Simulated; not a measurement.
# Charge state +3 of V_N in AlN (F-43m)

Wanted: the geometry of V_N at charge +3 in AlN (F-43m), and the states that it brings. We take a cell of 54 host atoms with 1 N taken out.

Method: plane-wave PAW DFT, r2SCAN; relaxation and single points of a defect supercell at fixed charge in a uniform background.

## 1. Starting point

The cell holds 53 atoms: 27 Al and 26 N. Cell: a = 9.408 Å, b = 9.408 Å, c = 9.408 Å, α = 60.0°, β = 60.0°, γ = 60.0°. It derives from AlN (space group F-43m). Nearest the centre at fractional (0.417, 0.417, 0.417): Al32 at 1.92 Å, Al28 at 1.92 Å, Al27 at 1.92 Å, Al44 at 1.92 Å, N24 at 3.14 Å, N29 at 3.14 Å, N22 at 3.14 Å, N31 at 3.14 Å. The cell carries charge +3.

Coordinates:

```xyz
53
Lattice="0.0000 6.6525 6.6525 6.6525 0.0000 6.6525 6.6525 6.6525 0.0000" Properties=species:S:1:pos:R:3 pbc="T T T"
Al    0.0000    0.0000    0.0000
N     1.1088    1.1088    1.1088
Al    2.2175    2.2175    0.0000
N     3.3263    3.3263    1.1088
Al    4.4350    4.4350    0.0000
N     5.5438    5.5438    1.1088
Al    2.2175    0.0000    2.2175
N     3.3263    1.1088    3.3263
Al    4.4350    2.2175    2.2175
N     5.5438    3.3263    3.3263
Al    6.6525    4.4350    2.2175
N     7.7613    5.5438    3.3263
Al    4.4350    0.0000    4.4350
N     5.5438    1.1088    5.5438
Al    6.6525    2.2175    4.4350
N     7.7613    3.3263    5.5438
Al    8.8700    4.4350    4.4350
N     9.9788    5.5438    5.5438
Al    0.0000    2.2175    2.2175
N     1.1088    3.3263    3.3263
Al    2.2175    4.4350    2.2175
N     3.3263    5.5438    3.3263
Al    4.4350    6.6525    2.2175
N     5.5438    7.7613    3.3263
Al    2.2175    2.2175    4.4350
N     3.3263    3.3263    5.5438
Al    4.4350    4.4350    4.4350
Al    6.6525    6.6525    4.4350
N     7.7613    7.7613    5.5438
Al    4.4350    2.2175    6.6525
N     5.5438    3.3263    7.7613
Al    6.6525    4.4350    6.6525
N     7.7613    5.5438    7.7613
Al    8.8700    6.6525    6.6525
N     9.9788    7.7613    7.7613
Al    0.0000    4.4350    4.4350
N     1.1088    5.5438    5.5438
Al    2.2175    6.6525    4.4350
N     3.3263    7.7613    5.5438
Al    4.4350    8.8700    4.4350
N     5.5438    9.9788    5.5438
Al    2.2175    4.4350    6.6525
N     3.3263    5.5438    7.7613
Al    4.4350    6.6525    6.6525
N     5.5438    7.7613    7.7613
Al    6.6525    8.8700    6.6525
N     7.7613    9.9788    7.7613
Al    4.4350    4.4350    8.8700
N     5.5438    5.5438    9.9788
Al    6.6525    6.6525    8.8700
N     7.7613    7.7613    9.9788
Al    8.8700    8.8700    8.8700
N     9.9788    9.9788    9.9788
```

The host's dielectric constants go in as inputs: 4.64 for the electrons alone, 8.51 with the ions, computed on the host (DFPT, PBEsol, on the r2SCAN cell), and a cell off the functional's own equilibrium shifts the ionic part.

The relaxed host is scaled by +1.5 % along all axes; the dielectric constants are those of the unstrained host.

The cell's shortest repeat is 9.4 Å.

## 2. Geometry, r2SCAN

Each atom starts 0.05 Å or so off its site in a random direction: a symmetric start keeps its symmetry, and would miss off-centre moves and Jahn–Teller distortions. Forces are taken at one point at (¼, ¼, ¼). The cell holds 3 electrons fewer than the neutral one, with a uniform background that keeps it neutral on the whole.

The input, qp3.relax/input.yaml:

```yaml
crystal:
  lattice:
    - [0.0, 6.65250271, 6.65250271]
    - [6.65250271, 0.0, 6.65250271]
    - [6.65250271, 6.65250271, 0.0]
  atoms:
    - { symbol: Al, position: [0.0, 0.0, 0.0] }
    - { symbol: "N", position: [0.08333333, 0.08333333, 0.08333333] }
    - { symbol: Al, position: [0.0, 0.0, 0.33333333] }
    - { symbol: "N", position: [0.08333333, 0.08333333, 0.41666667] }
    - { symbol: Al, position: [0.0, 0.0, 0.66666667] }
    - { symbol: "N", position: [0.08333333, 0.08333333, 0.75] }
    - { symbol: Al, position: [0.0, 0.33333333, 0.0] }
    - { symbol: "N", position: [0.08333333, 0.41666667, 0.08333333] }
    - { symbol: Al, position: [0.0, 0.33333333, 0.33333333] }
    - { symbol: "N", position: [0.08333333, 0.41666667, 0.41666667] }
    - { symbol: Al, position: [0.0, 0.33333333, 0.66666667] }
    - { symbol: "N", position: [0.08333333, 0.41666667, 0.75] }
    - { symbol: Al, position: [0.0, 0.66666667, 0.0] }
    - { symbol: "N", position: [0.08333333, 0.75, 0.08333333] }
    - { symbol: Al, position: [0.0, 0.66666667, 0.33333333] }
    - { symbol: "N", position: [0.08333333, 0.75, 0.41666667] }
    - { symbol: Al, position: [0.0, 0.66666667, 0.66666667] }
    - { symbol: "N", position: [0.08333333, 0.75, 0.75] }
    - { symbol: Al, position: [0.33333333, 0.0, 0.0] }
    - { symbol: "N", position: [0.41666667, 0.08333333, 0.08333333] }
    - { symbol: Al, position: [0.33333333, 0.0, 0.33333333] }
    - { symbol: "N", position: [0.41666667, 0.08333333, 0.41666667] }
    - { symbol: Al, position: [0.33333333, 0.0, 0.66666667] }
    - { symbol: "N", position: [0.41666667, 0.08333333, 0.75] }
    - { symbol: Al, position: [0.33333333, 0.33333333, 0.0] }
    - { symbol: "N", position: [0.41666667, 0.41666667, 0.08333333] }
    - { symbol: Al, position: [0.33333333, 0.33333333, 0.33333333] }
    - { symbol: Al, position: [0.33333333, 0.33333333, 0.66666667] }
    - { symbol: "N", position: [0.41666667, 0.41666667, 0.75] }
    - { symbol: Al, position: [0.33333333, 0.66666667, 0.0] }
    - { symbol: "N", position: [0.41666667, 0.75, 0.08333333] }
    - { symbol: Al, position: [0.33333333, 0.66666667, 0.33333333] }
    - { symbol: "N", position: [0.41666667, 0.75, 0.41666667] }
    - { symbol: Al, position: [0.33333333, 0.66666667, 0.66666667] }
    - { symbol: "N", position: [0.41666667, 0.75, 0.75] }
    - { symbol: Al, position: [0.66666667, 0.0, 0.0] }
    - { symbol: "N", position: [0.75, 0.08333333, 0.08333333] }
    - { symbol: Al, position: [0.66666667, 0.0, 0.33333333] }
    - { symbol: "N", position: [0.75, 0.08333333, 0.41666667] }
    - { symbol: Al, position: [0.66666667, 0.0, 0.66666667] }
    - { symbol: "N", position: [0.75, 0.08333333, 0.75] }
    - { symbol: Al, position: [0.66666667, 0.33333333, 0.0] }
    - { symbol: "N", position: [0.75, 0.41666667, 0.08333333] }
    - { symbol: Al, position: [0.66666667, 0.33333333, 0.33333333] }
    - { symbol: "N", position: [0.75, 0.41666667, 0.41666667] }
    - { symbol: Al, position: [0.66666667, 0.33333333, 0.66666667] }
    - { symbol: "N", position: [0.75, 0.41666667, 0.75] }
    - { symbol: Al, position: [0.66666667, 0.66666667, 0.0] }
    - { symbol: "N", position: [0.75, 0.75, 0.08333333] }
    - { symbol: Al, position: [0.66666667, 0.66666667, 0.33333333] }
    - { symbol: "N", position: [0.75, 0.75, 0.41666667] }
    - { symbol: Al, position: [0.66666667, 0.66666667, 0.66666667] }
    - { symbol: "N", position: [0.75, 0.75, 0.75] }
  host:
    repeats: [3, 3, 3]
    atoms:
      - { symbol: Al, position: [0.0, 0.0, 0.0] }
      - { symbol: "N", position: [0.25, 0.25, 0.25] }
total_charge: 3
basis:
  ecutwfc: 500
  xc_grid: 2
hamiltonian:
  xc: r2scan
  pseudopotentials: { kind: paw, paw: { folder: soft_1 } }
kpoints:
  mp_grid: { grid: [1, 1, 1], shift: [0.25, 0.25, 0.25] }
scf:
  occupations: { method: fixed }
  max_iter: 80
output:
  forces: true
  charged_corrections:
    epsilon: 4.64
    static_epsilon: 8.51
    defect_position: [0.416667, 0.416667, 0.416667]
relax:
  f_tol: 0.02
  max_steps: 80
  random_displacement: { amplitude: 0.05, seed: 9173 }
checkpoint:
  write: "../qp3.relax.run"
  compress: false
  write_wavefunctions: true
  write_every: 100000
```

The run is started by

```
$ dft run input.yaml --threads 4 --pin off --max-ram 7536MiB --backend cpu --events-out ev --progress --plain --runs-dir out
```

Numbers of over 12 decimals in the logs are rounded to 6 here.

The log of the run:

```text
[... repeated set-up lines and file paths are left out, and long positions are rounded to six places ...]
Engine: dft, aarch64-unknown-linux-gnu
Pseudopotentials: kind: paw
Pseudopotential: Al, paw, valence charge 3, recommended cutoff 500 eV (meta_gga), soft_1/Al.paw
Pseudopotential: N, paw, valence charge 5, recommended cutoff 500 eV (meta_gga), soft_1/N.paw
Functional definition: r2SCAN
  parameter k0 = 0.174
  parameter k1 = 0.065
  parameter a1 = 4.9479
  exchange = r2scan_x(k0 = k0, k1 = k1, a1 = a1)
  correlation = r2scan_c
Crystal: 53 atoms, lattice volume = 588.824 Å³
Basis set: ecut = 500 eV, 15065 PW (Γ), exchange–correlation on 144×144×144 points (8 copies of the dense FFT grid, shifted against one another)
Bands: 157, of which v1, the nominal top of the filled ones, is band 104 counted from 1 (103 counted from 0)
Symmetry: 1 space group operations
k-points: 1
Non-local potential: Al, projectors of the file, l = 0: 2, l = 1: 2, l = 2: 1
Non-local potential: N, projectors of the file, l = 0: 2, l = 1: 2, l = 2: 1
PAW form: soft (Blöchl's): semilocal exchange-correlation on the pseudo side does not see the compensation charge
PAW frozen core: Al, regenerated for the run's functional (the file was generated under x = pbe(κ = 0.804, μ = 0.219515), c = pbe(β = 0.066725))
PAW frozen core: N, regenerated for the run's functional (the file was generated under x = pbe(κ = 0.804, μ = 0.219515), c = pbe(β = 0.066725))
PAW one-centre angular grid: Al, 302 points (default); XC on 160 Gauss nodes
PAW one-centre angular grid: N, 302 points (default); XC on 160 Gauss nodes
Initial density: superposition of atomic densities (chi_scale 0.1, normalization cell, long waves kept (reshape's long-wave potential 0.19 eV rms))
Initial wavefunctions: pseudopotential atomic-orbital guess
Functional: x = r2scan, c = r2scan; τ floored in thin density (d = 2e-4 eV/Å³)
SCF iter   1: F=—  HF=-24733.190548 eV  |F-HF|=—  |Δ(HF+E_count)|=         —  Δρ=1.44e-1  dr2=1.69e2  dr2_τ=1.52e1  ethr=3.10e-3  ⟨swp⟩=5.0  Hψ=509  notcnv=0  defer=50
preconditioner: auto → Resta (q_TF=auto, 2.294 Å⁻¹)  ε∞=3.2  [insulator: Δε(μ)=2.214 eV  Ē_g=14.718 eV  n_scr=112 (ndim 8)  ℏωp=22.1 eV  f_vac=0.000  ε∞_Penn≈3.2]
SCF iter   2: F=—  HF=-24692.660945 eV  |F-HF|=—  |Δ(HF+E_count)|=    4.05e1  Δρ=4.96e-2  dr2=1.10e1  dr2_τ=4.33e0  ethr=3.10e-3  ⟨swp⟩=3.0  Hψ=317  notcnv=0  defer=51
SCF iter   3: F=—  HF=-24694.937503 eV  |F-HF|=—  |Δ(HF+E_count)|=    2.28e0  Δρ=3.23e-2  dr2=6.43e0  dr2_τ=3.44e-1  ethr=3.10e-3  ⟨swp⟩=3.0  Hψ=246  notcnv=0  defer=50
SCF iter   4: F=—  HF=-24696.092277 eV  |F-HF|=—  |Δ(HF+E_count)|=    1.15e0  Δρ=2.95e-2  dr2=7.99e0  dr2_τ=5.43e-1  ethr=3.09e-3  ⟨swp⟩=2.0  Hψ=194  notcnv=0  defer=51
SCF iter   5: F=—  HF=-24695.482455 eV  |F-HF|=—  |Δ(HF+E_count)|=   6.10e-1  Δρ=2.27e-2  dr2=4.91e0  dr2_τ=2.10e-1  ethr=3.09e-3  ⟨swp⟩=2.0  Hψ=167  notcnv=0  defer=50
SCF iter   6: F=—  HF=-24695.053826 eV  |F-HF|=—  |Δ(HF+E_count)|=   4.29e-1  Δρ=1.09e-2  dr2=1.21e0  dr2_τ=3.48e-2  ethr=2.36e-3  ⟨swp⟩=2.0  Hψ=109  notcnv=0  defer=49
SCF iter   7: F=—  HF=-24694.959553 eV  |F-HF|=—  |Δ(HF+E_count)|=   9.43e-2  Δρ=7.34e-3  dr2=4.19e-1  dr2_τ=1.36e-2  ethr=5.83e-4  ⟨swp⟩=2.0  Hψ=109  notcnv=0  defer=49
SCF iter   8: F=—  HF=-24694.974339 eV  |F-HF|=—  |Δ(HF+E_count)|=   1.48e-2  Δρ=6.20e-3  dr2=3.55e-1  dr2_τ=1.91e-2  ethr=2.01e-4  ⟨swp⟩=2.0  Hψ=148  notcnv=0  defer=51
SCF iter   9: F=—  HF=-24694.946582 eV  |F-HF|=—  |Δ(HF+E_count)|=   2.78e-2  Δρ=3.56e-3  dr2=6.02e-2  dr2_τ=1.83e-3  ethr=1.71e-4  ⟨swp⟩=1.0  Hψ=108  notcnv=0  defer=51
SCF iter  10: F=—  HF=-24694.944556 eV  |F-HF|=—  |Δ(HF+E_count)|=   2.03e-3  Δρ=3.19e-3  dr2=6.54e-2  dr2_τ=2.01e-3  ethr=2.90e-5  ⟨swp⟩=2.0  Hψ=167  notcnv=0  defer=51
SCF iter  11: F=—  HF=-24694.940575 eV  |F-HF|=—  |Δ(HF+E_count)|=   3.98e-3  Δρ=2.10e-3  dr2=2.21e-2  dr2_τ=8.91e-4  ethr=2.90e-5  ⟨swp⟩=2.0  Hψ=109  notcnv=0  defer=49
SCF iter  12: F=—  HF=-24694.938908 eV  |F-HF|=—  |Δ(HF+E_count)|=   1.67e-3  Δρ=9.93e-4  dr2=5.72e-3  dr2_τ=1.80e-4  ethr=1.06e-5  ⟨swp⟩=1.0  Hψ=108  notcnv=0  defer=49
SCF iter  13: F=—  HF=-24694.939086 eV  |F-HF|=—  |Δ(HF+E_count)|=   1.78e-4  Δρ=3.08e-3  dr2=4.73e-2  dr2_τ=1.40e-3  ethr=2.75e-6  ⟨swp⟩=1.0  Hψ=108  notcnv=0  defer=49  recentre
SCF iter  14: F=—  HF=-24694.938456 eV  |F-HF|=—  |Δ(HF+E_count)|=   6.30e-4  Δρ=5.53e-4  dr2=1.53e-3  dr2_τ=5.17e-5  ethr=2.75e-6  ⟨swp⟩=1.0  Hψ=108  notcnv=0  defer=49
SCF iter  15: F=—  HF=-24694.938410 eV  |F-HF|=—  |Δ(HF+E_count)|=   4.58e-5  Δρ=4.47e-4  dr2=8.58e-4  dr2_τ=2.84e-5  ethr=7.37e-7  ⟨swp⟩=1.0  Hψ=108  notcnv=0  defer=49
SCF iter  16: F=—  HF=-24694.938422 eV  |F-HF|=—  |Δ(HF+E_count)|=   1.24e-5  Δρ=4.91e-4  dr2=1.12e-3  dr2_τ=4.26e-5  ethr=4.12e-7  ⟨swp⟩=1.0  Hψ=108  notcnv=0  defer=49
SCF iter  17: F=—  HF=-24694.938393 eV  |F-HF|=—  |Δ(HF+E_count)|=   2.97e-5  Δρ=2.78e-4  dr2=3.63e-4  dr2_τ=2.35e-6  ethr=4.12e-7  ⟨swp⟩=1.0  Hψ=108  notcnv=0  defer=49
SCF iter  18: F=-24694.938376 eV  HF=-24694.938382 eV  |F-HF|=5.84e-6  |Δ(HF+E_count)|=   1.08e-5  Δρ=3.53e-5  dr2=8.16e-6  dr2_τ=5.85e-7  ethr=4.81e-9  ⟨swp⟩=2.0  Hψ=373  notcnv=0
SCF 1 converged in 18 iterations: F = -24694.938376 eV  dr2 = 8.16e-6
  greatest PAW one-centre occupation: 0.797 electrons in one spin orbital (limit 2), on the N atom at site 30 (counted from 0), in its partial waves of l = 0
relax step   1: F+E_penalty+E_count = -24694.93837596 eV  Δ(F+E_penalty+E_count) = +0.000e0 eV  max|allowed force component| = 1.487e0 eV/Å  Δτ_max = 0.0000 Å  (18 SCF iters, dr2 threshold 1.00e-5 eV, accepted)
[... the SCF cycles and remarks between the steps are left out from here to the last step ...]
relax step   2: F+E_penalty+E_count = -24696.26326828 eV  Δ(F+E_penalty+E_count) = -1.325e0 eV  max|allowed force component| = 1.349e0 eV/Å  Δτ_max = 0.1329 Å  (19 SCF iters, dr2 threshold 1.00e-4 eV, accepted)
relax step   3: F+E_penalty+E_count = -24697.99136852 eV  Δ(F+E_penalty+E_count) = -1.728e0 eV  max|allowed force component| = 1.246e0 eV/Å  Δτ_max = 0.1950 Å  (7 SCF iters, dr2 threshold 1.00e-4 eV, accepted)
relax step   4: F+E_penalty+E_count = -24698.34935317 eV  Δ(F+E_penalty+E_count) = -3.580e-1 eV  max|allowed force component| = 6.716e-1 eV/Å  Δτ_max = 0.1924 Å  (5 SCF iters, dr2 threshold 1.00e-4 eV, accepted)
relax step   5: F+E_penalty+E_count = -24698.51361238 eV  Δ(F+E_penalty+E_count) = -1.643e-1 eV  max|allowed force component| = 2.692e-1 eV/Å  Δτ_max = 0.0408 Å  (5 SCF iters, dr2 threshold 1.00e-4 eV, accepted)
relax step   6: F+E_penalty+E_count = -24698.53840210 eV  Δ(F+E_penalty+E_count) = -2.479e-2 eV  max|allowed force component| = 5.842e-2 eV/Å  Δτ_max = 0.0217 Å  (5 SCF iters, dr2 threshold 1.16e-5 eV, accepted)
SCF iter   1: F=—  HF=-24698.539256 eV  |F-HF|=—  |Δ(HF+E_count)|=         —  Δρ=1.89e-4  dr2=2.25e-4  dr2_τ=3.85e-4  ethr=1.57e-6  ⟨swp⟩=4.0  Hψ=310  notcnv=0  defer=51
SCF iter   2: F=—  HF=-24698.539213 eV  |F-HF|=—  |Δ(HF+E_count)|=   4.29e-5  Δρ=9.01e-5  dr2=5.49e-5  dr2_τ=2.14e-6  ethr=1.08e-7  ⟨swp⟩=2.0  Hψ=259  notcnv=0  defer=45
SCF iter   3: F=—  HF=-24698.538975 eV  |F-HF|=—  |Δ(HF+E_count)|=   2.38e-4  Δρ=3.61e-5  dr2=6.91e-6  dr2_τ=1.21e-6  ethr=2.64e-8  ⟨swp⟩=2.0  Hψ=189  notcnv=0  defer=45
SCF iter   4: F=—  HF=-24698.538974 eV  |F-HF|=—  |Δ(HF+E_count)|=   2.87e-7  Δρ=8.47e-6  dr2=4.30e-7  dr2_τ=2.12e-8  ethr=3.32e-9  ⟨swp⟩=2.0  Hψ=206  notcnv=0  defer=45
SCF iter   5: F=-24698.538975 eV  HF=-24698.538975 eV  |F-HF|=3.29e-8  |Δ(HF+E_count)|=   1.23e-7  Δρ=3.09e-6  dr2=5.93e-8  dr2_τ=8.73e-9  ethr=4.81e-11  ⟨swp⟩=4.0  Hψ=427  notcnv=0
SCF 7 converged in 5 iterations: F = -24698.538975 eV  dr2 = 5.93e-8
relax step   7: F+E_penalty+E_count = -24698.53897458 eV  Δ(F+E_penalty+E_count) = -5.725e-4 eV  max|allowed force component| = 1.704e-2 eV/Å  Δτ_max = 0.0025 Å  (5 SCF iters, accepted)
NSCF: frozen V_eff on 1 k-points
the band table was solved once a step of the walk had ended and its energy, with any forces and stress, was formed, with the checks that follow a solve (935 applications of the Hamiltonian). They found nothing against the state; [...]
iter 1 solved again at ethr=2.84e-11 eV; its pass at ethr=3.10e-3 eV (dr2=5.91e-8 eV) is discarded
SCF iter   1: F=—  HF=-24698.538975 eV  |F-HF|=—  |Δ(HF+E_count)|=         —  Δρ=3.09e-6  dr2=5.92e-8  dr2_τ=8.72e-9  ethr=2.84e-11  ⟨swp⟩=1.0  Hψ=438  notcnv=0
SCF iter   2: F=-24698.538975 eV  HF=-24698.538975 eV  |F-HF|=2.09e-9  |Δ(HF+E_count)|=   6.91e-9  Δρ=9.36e-7  dr2=6.29e-9  dr2_τ=1.65e-9  ethr=2.84e-11  ⟨swp⟩=3.0  Hψ=369  notcnv=0
SCF 8 converged in 2 iterations: F = -24698.538975 eV  dr2 = 6.29e-9
NSCF: frozen V_eff on 1 k-points
the band table was solved once a step of the walk had ended and its energy, with any forces and stress, was formed, with the checks that follow a solve (627 applications of the Hamiltonian). They found nothing against the state; [...]
SCF converged after 2 iterations
Free energy (F): -24698.538975 eV
Harris-Foulkes:  -24698.538975 eV  (|F-HF|=2.09e-9)
Internal energy: -24698.538975 eV  (E = F + TS)
E sigma→0 (E₀):  -24698.538975 eV
Fermi energy:    6.171674 eV
--- Per-component energies (eV) ---
  E_band       = 194.859906
  E_kinetic    = 4046.140885
  E_local      = -6002.604725  (includes V_loc(G=0)·N_el)
  E_nonlocal   = 1129.028449
  E_hartree    = 2264.722234
  E_xc         = -2495.753545
  E_vxc        = -3037.358866  (∫ρ·V_xc dr)
  E_paw        = -16195.018783  (= ΣΔE_a)
  E_vpaw       = -632.488429  (= ΣTr[D̂ρ^β])
  E_aug_tail   = 0.000251  (compensation charges beyond the density's cutoff)
  E_vtau       = 162.698344  (kinetic-family band-sum trace: ∫τ·v_τ [+ j·A + Jᵃ·Aᵃ] dr)
  E_ewald      = -7442.662138
  E_core_change = -2.391603  (= ΣΔE_core)
  E_smearing   = -0.000000  (= −TS)
  E_closure    = -0.000000  (closes the sum)
  E_deformation_potential = 48.781649  (in the stress; not in F)
  Σ components = -24698.538975   (vs F -24698.538975, Δ=0.00e0)
--- Forces (eV/Å), atoms counted from 1 ---
  atom   1  Al    -0.00244195    -0.00376831    -0.00677456
  atom   2  N      0.00489005     0.00353396     0.00296594
  [... 9 atoms left out ...]
  atom  12  N      0.00561244     0.00461870     0.00456393
  [... 3 atoms left out ...]
  atom  16  N     -0.00230982    -0.00550596     0.00709340
  [... 7 atoms left out ...]
  atom  24  N      0.00858524     0.00016070    -0.00194764
  [... 2 atoms left out ...]
  atom  27  Al     0.00074272     0.00411293    -0.00331024
  atom  28  Al     0.00112229     0.00606194     0.00564358
  [... 2 atoms left out ...]
  atom  31  N      0.00405383    -0.00242183     0.00536378
  atom  32  Al     0.00628377     0.00739475     0.00345439
  [... 6 atoms left out ...]
  atom  39  N      0.00066338    -0.00112314     0.00067186
  [... 3 atoms left out ...]
  atom  43  N     -0.00150900     0.00472979     0.00290115
  atom  44  Al     0.00453122     0.00494996     0.00394101
  [... 9 atoms left out ...]
  max |Σ_I F_I| component: 7.31e-3 eV/Å
--- Charged-cell corrections in eV (Makov–Payne, q = +3.000 e, ε = 8.510) ---
  F (periodic)     = -24698.538975  (uncorrected; the corrections below are reported, never added to it)
  E_corr1          = +2.623892  (monopole, q²α_M/2εL)
  F Makov-Payne    = -24695.915082  (F + E_corr1; no measured alignment; for a localised charge, not one spread in a band: unchecked)
  no potential alignment in this run, which stands beside a crystal: run the host's input off dft write-host-input, and read the two finished runs by dft place-levels (neither reads a slab, a wire or a sheet, whose cell leaves a vacuum)
--- Band table (eV) ---
  k-point 0: bands = ["-9.2528", "-8.6090", "-8.3384", "-8.3381", [... 149 left out ...] "16.9900", "16.9902", "17.0033", "17.4488"]
--- Relaxed structure (7 steps of the walk, 7 accepted, 0 SCFs on fresh bases) ---
  F+E_penalty+E_count = -24698.53897458 eV   max|allowed force component| = 1.704e-2 eV/Å
  atoms:
    - { symbol: Al, position: [-0.001158, -0.000834, -0.000818] }
    - { symbol: N, position: [0.083204, 0.083558, 0.083590] }
    [... 9 atoms left out ...]
    - { symbol: N, position: [0.082330, 0.417309, 0.749368] }
    [... 3 atoms left out ...]
    - { symbol: N, position: [0.082350, 0.749335, 0.417392] }
    [... 7 atoms left out ...]
    - { symbol: N, position: [0.416958, 0.082736, 0.749345] }
    [... 2 atoms left out ...]
    - { symbol: Al, position: [0.315094, 0.315521, 0.315420] }
    - { symbol: Al, position: [0.315129, 0.315555, 0.719255] }
    [... 2 atoms left out ...]
    - { symbol: N, position: [0.416945, 0.749302, 0.082776] }
    - { symbol: Al, position: [0.315155, 0.719247, 0.315551] }
    [... 6 atoms left out ...]
    - { symbol: N, position: [0.748986, 0.082754, 0.417350] }
    [... 3 atoms left out ...]
    - { symbol: N, position: [0.748947, 0.417314, 0.082774] }
    - { symbol: Al, position: [0.718862, 0.315566, 0.315571] }
    [... 9 atoms left out ...]
```

Run time: 67 s. Hardware: 4 threads of Arm Neoverse V1, shared host; peak memory 1.2 GiB.

Relaxation path:

| step | energy less that of the first step (eV) | largest force component (eV/Å) |
| --- | --- | --- |
| 1 | 0.0000 | 1.4866 |
| 2 | -1.3249 | 1.3491 |
| 3 | -3.0530 | 1.2460 |
| 4 | -3.4110 | 0.6716 |
| 5 | -3.5752 | 0.2692 |
| 6 | -3.6000 | 0.0584 |
| 7 | -3.6006 | 0.0170 |

The atoms that moved most (Å, from the sites as typed, ahead of the random displacement, the mean shift of all atoms taken out):

| atom | dx | dy | dz | length |
| --- | --- | --- | --- | --- |
| Al27 | -0.237 | -0.237 | -0.236 | 0.410 |
| Al32 | 0.232 | -0.236 | 0.232 | 0.404 |
| Al28 | 0.232 | 0.232 | -0.236 | 0.404 |
| Al44 | -0.236 | 0.232 | 0.232 | 0.404 |
| Al42 | -0.030 | 0.003 | -0.004 | 0.031 |
| Al30 | 0.003 | -0.030 | -0.004 | 0.031 |
| Al15 | -0.004 | -0.030 | 0.003 | 0.030 |
| Al23 | 0.003 | -0.004 | -0.030 | 0.030 |

The largest force component ends at 0.0170 eV/Å, within the tolerance of 0.02 eV/Å. The energy fell by 3.60 eV, counted from the randomly displaced start.

The atoms nearest to the centre after the run:

| atom | distance (Å) |
| --- | --- |
| Al44 | 2.321 |
| Al32 | 2.324 |
| Al28 | 2.324 |
| Al27 | 2.335 |
| N45 | 3.133 |
| N29 | 3.134 |
| N43 | 3.134 |
| N33 | 3.134 |
| N39 | 3.134 |
| N22 | 3.134 |
| N26 | 3.135 |
| N31 | 3.135 |
| N24 | 3.136 |
| N10 | 3.136 |
| N16 | 3.138 |
| N12 | 3.138 |

[end of part 1 of 2]

[Logs are printed without paths, hosts, clocks, repeated set-up lines and the standing remarks that a program may print on its own settings, such as how far it seeks lower states.]

[Hosts, paths, dates, database ids (printed as entryN), source tags and the programs' standing remarks are cut or masked in the printed files.]

[A defect's name tells the site on which it was built; relaxed atoms can leave that site.]

[For some hosts the program warned that the k-mesh of the response run may be too coarse for force constants and the static dielectric constant; such warnings are not shown here.]
